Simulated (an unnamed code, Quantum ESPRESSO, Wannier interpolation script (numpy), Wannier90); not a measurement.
# NbIr: intrinsic spin Hall effect, part 2 of 2

Aim: the intrinsic spin Hall conductivity of NbIr and its change with filling.

Quantum ESPRESSO and Wannier90; PBE, plane waves, spinors with spin–orbit coupling; Wannier interpolation.

So far. Step 2 (The state with spin–orbit coupling): The run, held to time reversal, converged; its Fermi energy lies at 22.03 eV on this program's zero.

**7. Check of the interpolation**

Level of this step: PBE plane-wave DFT on spinors with spin-orbit coupling, PseudoDojo norm-conserving fully relativistic potentials; Wannier interpolation (Wannier90).

Before any sum the model is held against the path.

Input file w.win:

```
(the same file with)
geninterp = true
```

On the command line:

```sh
> OMP_NUM_THREADS=1 postw90.x w > geninterp.out
```

Output:

```text
[excerpt: banners, tables of k-points and intermediate centres left out]
                                    SYSTEM
                                    ------
                              Lattice Vectors (Ang)
                    a_1     2.850347   0.000000   0.000000
                    a_2     0.000000   2.850347   0.000000
                    a_3     0.000000   0.000000   3.861000
                   Unit Cell Volume:      31.36862  (Ang^3)
                        Reciprocal-Space Vectors (Ang^-1)
                    b_1     2.204358   0.000000   0.000000
                    b_2     0.000000   2.204358   0.000000
                    b_3     0.000000   0.000000   1.627347
 *----------------------------------------------------------------------------*
 |   Site       Fractional Coordinate          Cartesian Coordinate (Ang)     |
 +----------------------------------------------------------------------------+
 | nb   1   0.50000   0.50000   0.50000   |    1.42517   1.42517   1.93050    |
 | ir   1   0.00000   0.00000   0.00000   |    0.00000   0.00000   0.00000    |
 *----------------------------------------------------------------------------*
 *-------------------------------- POSTW90 -----------------------------------*
 |  Number of Wannier Functions               :                36             |
 |  Number of electrons per state             :                 1             |
 |  Scissor shift applied to conduction bands :             0.000             |
 |  Number of valence bands                   :       not defined             |
 |  Fermi energy (eV)                         :             0.000             |
 |  Output verbosity (1=low, 5=high)          :                 1             |
 |  Timing Level (1=low, 5=high)              :                 1             |
[... cut ...]
 *----------------------------------------------------------------------------*
 *----------------------------------------------------------------------------*
 *------------------------Generic Band Interpolation--------------------------*
 |  Compute Properties at given k-points      :                 T             |
 |  Calculate band gradients                  :                 F             |
 |  Write data into a single file             :                 T             |
 *----------------------------------------------------------------------------*
 *---------------------------------- K-MESH ----------------------------------*
 +----------------------------------------------------------------------------+
 |                    Distance to Nearest-Neighbour Shells                    |
 |                    ------------------------------------                    |
 |          Shell             Distance (Ang^-1)          Multiplicity         |
 |          -----             -----------------          ------------         |
 +----------------------------------------------------------------------------+
 | The b-vectors are chosen automatically                                     |
 | The following shells are used:                       1,  2                 |
 +----------------------------------------------------------------------------+
 |                        Shell   # Nearest-Neighbours                        |
 |                        -----   --------------------                        |
 |                          1               2                                 |
 |                          2               4                                 |
 +----------------------------------------------------------------------------+
 | Completeness relation is fully satisfied [Eq. (B1), PRB 56, 12847 (1997)]  |
 +----------------------------------------------------------------------------+
 |                  b_k Vectors (Ang^-1) and Weights (Ang^2)                  |
 |                  ----------------------------------------                  |
 |            No.         b_k(x)      b_k(y)      b_k(z)        w_b           |
 |            ---        --------------------------------     --------        |
 +----------------------------------------------------------------------------+
 |                           b_k Directions (Ang^-1)                          |
 |                           -----------------------                          |
 |            No.           x           y           z                         |
 |            ---        --------------------------------                     |
 +----------------------------------------------------------------------------+
 Reading restart information from file w.chk :
 written on   at 20:55:42 ... done
 *---------------------------------------------------------------------------*
 |                      Generic Band Interpolation routines                  |
 *---------------------------------------------------------------------------*
 |                                All done.                                  |
 *---------------------------------------------------------------------------*
 *===========================================================================*
 *===========================================================================*
 All done: postw90 exiting
```

Wannier model against the run's bands. Electronic bands along the path, in eV, zero at the Fermi level; # counts the bands kept:

```csv
point,#9,#10,#11,#12,#13,#14,#15,#16
Γ,-2.18,-2.18,-1.01,-1.01,-0.17,-0.17,1.52,1.52
halfway,-1.88,-1.88,-1.08,-1.08,-0.52,-0.52,-0.17,-0.17
X,-1.86,-1.86,-1.85,-1.85,-1.57,-1.57,-0.91,-0.91
halfway,-2.70,-2.70,-0.27,-0.27,1.50,1.50,1.70,1.70
M,1.35,1.35,1.97,1.97,2.38,2.38,3.48,3.48
halfway,-3.00,-3.00,-1.90,-1.90,0.65,0.65,1.02,1.02
Γ,-2.18,-2.18,-1.01,-1.01,-0.17,-0.17,1.52,1.52
halfway,-1.92,-1.92,-1.53,-1.53,-0.10,-0.10,0.19,0.19
Z,-2.40,-2.40,-1.23,-1.23,-1.18,-1.18,0.06,0.06
halfway,-1.78,-1.78,-1.66,-1.66,-1.47,-1.47,-0.68,-0.68
R,-2.12,-2.12,-0.47,-0.47,0.34,0.34,1.14,1.14
```

The same for DFT:

```csv
point,#9,#10,#11,#12,#13,#14,#15,#16
Γ,-2.18,-2.18,-1.01,-1.01,-0.17,-0.17,1.52,1.52
X,-1.87,-1.87,-1.85,-1.85,-1.58,-1.58,-0.92,-0.92
M,1.33,1.33,1.99,1.99,2.23,2.23,3.23,3.23
Γ,-2.18,-2.18,-1.01,-1.01,-0.17,-0.17,1.52,1.52
Z,-2.40,-2.40,-1.23,-1.23,-1.18,-1.18,0.06,0.06
R,-2.12,-2.12,-0.46,-0.46,0.27,0.27,1.31,1.31
```

This step gave:

```
miss along the path near the Fermi energy, r.m.s.  : 0.0281 eV
miss along the path near the Fermi energy, largest : 0.1759 eV
```

**8. Interpolation on dense meshes**

The spin Berry curvature peaks sharply where spin–orbit coupling splits states near the Fermi energy, so the sum is repeated on finer meshes, and a temperature smooths the occupation step.

A script takes Wannier90's subspace and gauge as they are, with no iterations of its own, and reads the exact spin matrices. Pairs of states closer than 0.02 eV are damped in the spin and orbital sums (the key broadening serves the optics alone). Meshes are rounded to multiples of the Wannier mesh, and the results are averaged over the point group, which imposes its zeros and equalities. The key l_leaves_out drops the listed p shells from the orbital operator. 

Input file berry.in:

```
seed = w
model = wannier90
reduce_mesh = true
fermi_energy = 22.03203
temperature = 300
threads = 2
electrons = 14
meshes = 20 20 16  40 40 32  60 60 48
outer_window = 13.32 63.33
frozen_window = 13.32 25.03
l_leaves_out = 2 5  # p shells of the metals
broadening = 0.05
```

On the command line:

```sh
> python berry.py berry.in
```

Output:

```text
Wannier interpolation of Berry-phase quantities

 bands 74, functions 36, k-points 100 (5 5 4), neighbours 6
 states in the outer window: 66 to 72; frozen: 14 to 22
 subspace: Omega_I = 33.2467 A^2 [...]; least singular value of the projections 5.02e-02; [...]; share on the trial orbitals 0.9789
 total spread 56.5391 A^2
   n      centre (A)                     spread (A^2)
   1    1.4252    1.4252    1.9305     2.4658
   2    1.4252    1.4252    1.9305     2.4658
   3    1.4252    1.4252    1.9305     2.6588
   4    1.4252    1.4252    1.9305     2.6588
   5    1.4252    1.4252    1.9305     2.6303
   6    1.4252    1.4252    1.9305     2.6303
[...]
sums are averaged over 32 operations of the point group (16 with time reversal)
 Fermi level of the model for 14 electrons at 300 K: 22.0262 eV (-6 meV from the typed one)
 model ready after 7 s

 anomalous Hall conductivity at the Fermi level (S/cm)
   mesh            T = 0: yz          zx          xy    |  T: yz          zx          xy       seconds   points summed
   20   20   16          0.0         0.0         0.0  |         0.0         0.0         0.0       8.0      6400
   40   40   32          0.0         0.0         0.0  |         0.0         0.0         0.0       9.4      7500
   60   60   48          0.0         0.0         0.0  |         0.0         0.0         0.0      23.6     19600
 mesh 20 20 16: spin Hall z:xy x:yz y:zx     198.2     167.1     121.5; orbital    4279.0    3460.8    2556.4; Nernst   0.000   0.000   0.000
 mesh 40 40 32: spin Hall z:xy x:yz y:zx     222.1     151.3     104.0; orbital    4388.5    3451.1    2427.2; Nernst   0.000   0.000   0.000
 mesh 60 60 48: spin Hall z:xy x:yz y:zx     214.5     149.6      96.7; orbital    4298.3    3494.9    2516.1; Nernst   0.000   0.000   0.000
 largest part removed by the averaging on the shifted mesh 20 20 16 (noise of model and mesh): ahc 0, shc 40, ohc 136

 at the Fermi level, T = 300 K: states below 13.999, density of states 1.654 /eV a cell
[...]
plasma energies xx yy zz (eV):    7.718    7.718    7.453
[...]
spin Hall conductivity ((hbar/e) S/cm); rows current, columns field
   x         0.0        0.0        0.0
             0.0        0.0      149.6
             0.0      -96.7        0.0
   y         0.0        0.0     -149.6
             0.0        0.0        0.0
            96.7        0.0        0.0
   z         0.0      214.5        0.0
          -214.5        0.0        0.0
             0.0        0.0        0.0
 orbital (atom-centred) Hall conductivity ((hbar/e) S/cm); rows current, columns field
   x         0.0        0.0        0.0
             0.0        0.0     3494.9
             0.0    -2516.1        0.0
   y         0.0        0.0    -3494.9
             0.0        0.0        0.0
          2516.1        0.0        0.0
   z         0.0     4298.3        0.0
         -4298.3        0.0        0.0
             0.0        0.0        0.0
[...]
done after 48 s
```

Wall time 48 s (2 threads); peak memory 0.45 GiB.

The model follows the run's bands within 1.5 eV of the Fermi energy to 28 meV r.m.s. and 176 meV at worst, inside the 50 and 400 meV that were set as limits.

On the meshes from coarse to fine the spin Hall component z:xy at 300 K reads 198, 222 and 214 (hbar/e) S/cm. The last step changes it by about 4 %.

T = 300 K, mesh [60, 60, 48]. The spin Hall conductivity by shift of the Fermi energy, zero at the neutral filling; values in (hbar/e) S/cm:

```csv
shift of the Fermi energy (eV),z:xy,x:yz,y:zx
-1.50,282,628,606
-1.35,250,397,460
-1.20,326,483,599
-1.05,165,570,646
-0.95,40,576,668
-0.80,156,530,689
-0.65,63.9,392,441
-0.50,97.4,290,262
-0.35,210,292,233
-0.20,322,286,260
-0.05,222,195,148
0.00,214,150,96.7
0.05,198,120,58.1
0.20,-50,109,-20.3
0.35,7.2,88.6,13.3
0.50,80.7,56.8,-13.6
0.65,110,53.2,-20.6
0.80,113,98.3,23.9
0.95,116,150,79.9
1.05,115,202,135
1.20,122,276,232
1.35,161,333,351
1.50,395,347,349
```

**9. Spin Hall conductivity by postw90**

postw90 gives one component by its own formula, as a check of size and sign.

Input file w.win:

```
(the same file with)
berry = true
berry_task = shc
shc_method = qiao
berry_kmesh = 15 15 12
shc_alpha = 1
shc_beta = 2
shc_gamma = 3
kubo_adpt_smr = false
kubo_smr_fixed_en_width = 0.02
fermi_energy_min = 21.0320
fermi_energy_max = 23.0320
fermi_energy_step = 0.1
```

On the command line:

```sh
> OMP_NUM_THREADS=1 mpirun -n 2 postw90.x w > shc.out
```

Output:

```text
[excerpt: banners, tables of k-points and intermediate centres left out]
                                    SYSTEM
                                    ------
                              Lattice Vectors (Ang)
                    a_1     2.850347   0.000000   0.000000
                    a_2     0.000000   2.850347   0.000000
                    a_3     0.000000   0.000000   3.861000
                   Unit Cell Volume:      31.36862  (Ang^3)
                        Reciprocal-Space Vectors (Ang^-1)
                    b_1     2.204358   0.000000   0.000000
                    b_2     0.000000   2.204358   0.000000
                    b_3     0.000000   0.000000   1.627347
 *----------------------------------------------------------------------------*
 |   Site       Fractional Coordinate          Cartesian Coordinate (Ang)     |
 +----------------------------------------------------------------------------+
 | nb   1   0.50000   0.50000   0.50000   |    1.42517   1.42517   1.93050    |
 | ir   1   0.00000   0.00000   0.00000   |    0.00000   0.00000   0.00000    |
 *----------------------------------------------------------------------------*
 *-------------------------------- POSTW90 -----------------------------------*
 |  Number of Wannier Functions               :                36             |
 |  Number of electrons per state             :                 1             |
 |  Scissor shift applied to conduction bands :             0.000             |
 |  Number of valence bands                   :       not defined             |
 |  Fermi energy     :      21 steps from   21.032 to   23.032 eV             |
 |  Output verbosity (1=low, 5=high)          :                 1             |
 |  Timing Level (1=low, 5=high)              :                 1             |
[... cut ...]
 +----------------------------------------------------------------------------+
 | Completeness relation is fully satisfied [Eq. (B1), PRB 56, 12847 (1997)]  |
 +----------------------------------------------------------------------------+
 |                  b_k Vectors (Ang^-1) and Weights (Ang^2)                  |
 |                  ----------------------------------------                  |
 |            No.         b_k(x)      b_k(y)      b_k(z)        w_b           |
 |            ---        --------------------------------     --------        |
 +----------------------------------------------------------------------------+
 |                           b_k Directions (Ang^-1)                          |
 |                           -----------------------                          |
 |            No.           x           y           z                         |
 |            ---        --------------------------------                     |
 +----------------------------------------------------------------------------+
 Reading restart information from file w.chk :
 written on   at 20:55:42 ... done
 Reading overlaps from w.mmn in get_AA_R
 Reading spin matrices from w.spn in get_SS_R : Created
 Reading spin matrices from w.spn in get_SHC_R : Created
 Reading overlaps from w.mmn in get_SHC_R
 Properties calculated in module  b e r r y
   * Spin Hall Conductivity
     Qiao's SHC (Phys.Rev.B 98.214402)
     Fermi energy scan
 Calculation started
   k-points       wall      diff
 Interpolation grid: 15 15 12
 Using fixed smearing
       fixed smearing width    0.020 eV
 Output data files related to Spin Hall conductivity:
   * w-shc-fermiscan.dat
 All done: postw90 exiting
```

T = 0 K, mesh [15, 15, 12]. The spin Hall conductivity, z:xy by shift of the Fermi energy, zero at the Fermi energy typed for the model:

```csv
shift of the Fermi energy (eV),"spin Hall conductivity, z:xy ((hbar/e) S/cm)"
-1.000,-65.2
-0.900,24.5
-0.800,349
-0.700,368
-0.600,265
-0.500,-604
-0.400,66.1
-0.300,185
-0.200,257
-0.100,259
0.000,308
0.100,94.2
0.200,51.2
0.300,-573
0.400,-13
0.500,118
0.600,157
0.700,74.6
0.800,14.5
0.900,25.9
1.000,55.4
```

The scan is centred on the Fermi energy typed for the model. At zero temperature and on this coarse mesh it is a rough check: at zero shift it gives 308, and the dense sum at 300 K gave 214 for this component.

**10. A check by hand**

The volume an atom is 15.68 Å³, and its cube root, d = 2.50 Å, serves as a length scale. One conductance quantum over that length gives (e²/h)/d = 3.874×10⁻⁵ S / 2.50×10⁻⁸ cm = 1550 S/cm. The computed 214 (ħ/e) × S/cm is 0.14 of that. For a sample with a resistivity of 50 μΩ cm (σ = 2×10⁴ S/cm, a value assumed for the example) the spin Hall angle, θ = (2e/ħ) σ_s/σ, would be 2 × 214/20000 = 2.1 %; authors who leave out the factor 2 quote half of that.

**11. Summary of results**

```
spin Hall conductivity z:xy (spin:current,field) at 300 K                                        : 214 (hbar/e) S/cm
orbital Hall conductivity z:xy at 300 K, atom-centred L of d and f shells and p of p-block atoms : 4298 (hbar/e) S/cm
Wannier functions                                                                                : 36, miss along the path 28 meV r.m.s. near the Fermi energy
```

The spin Hall conductivity z:xy is 214 (hbar/e) S/cm. Within ±1.0 eV this spin Hall component is largest in size, about 322, with the Fermi energy shifted by -0.20 eV, and it changes sign in that range; away from zero shift the mesh wasn't checked. Along the transition series the intrinsic spin Hall conductivity tends to be negative up to about seven s and d electrons an atom and positive beyond, following the sign of L·S. This crystal has 7, near the change of sign. Only the intrinsic part is computed; wherever there are carriers, scattering adds side-jump and skew parts of either sign.

[Logs and program files are shortened in this print: banners, set-up blocks, solver, clock and traceback lines can be left out without a mark of their own.]

[Logs are printed without paths, hosts, clocks, repeated set-up lines and the standing remarks that a program may print on its own settings, such as how far it seeks lower states.]

[Hosts, paths, dates, database ids (printed as entryN), source tags and the programs' standing remarks are cut or masked in the printed files.]

[Where a cell is said to come from a database of computed structures, the database is the Materials Project.]

[Lattice constants of own cells that a recipe calls measured were typed without a cited source.]

[This study's Quantum ESPRESSO runs used version 7.5.]
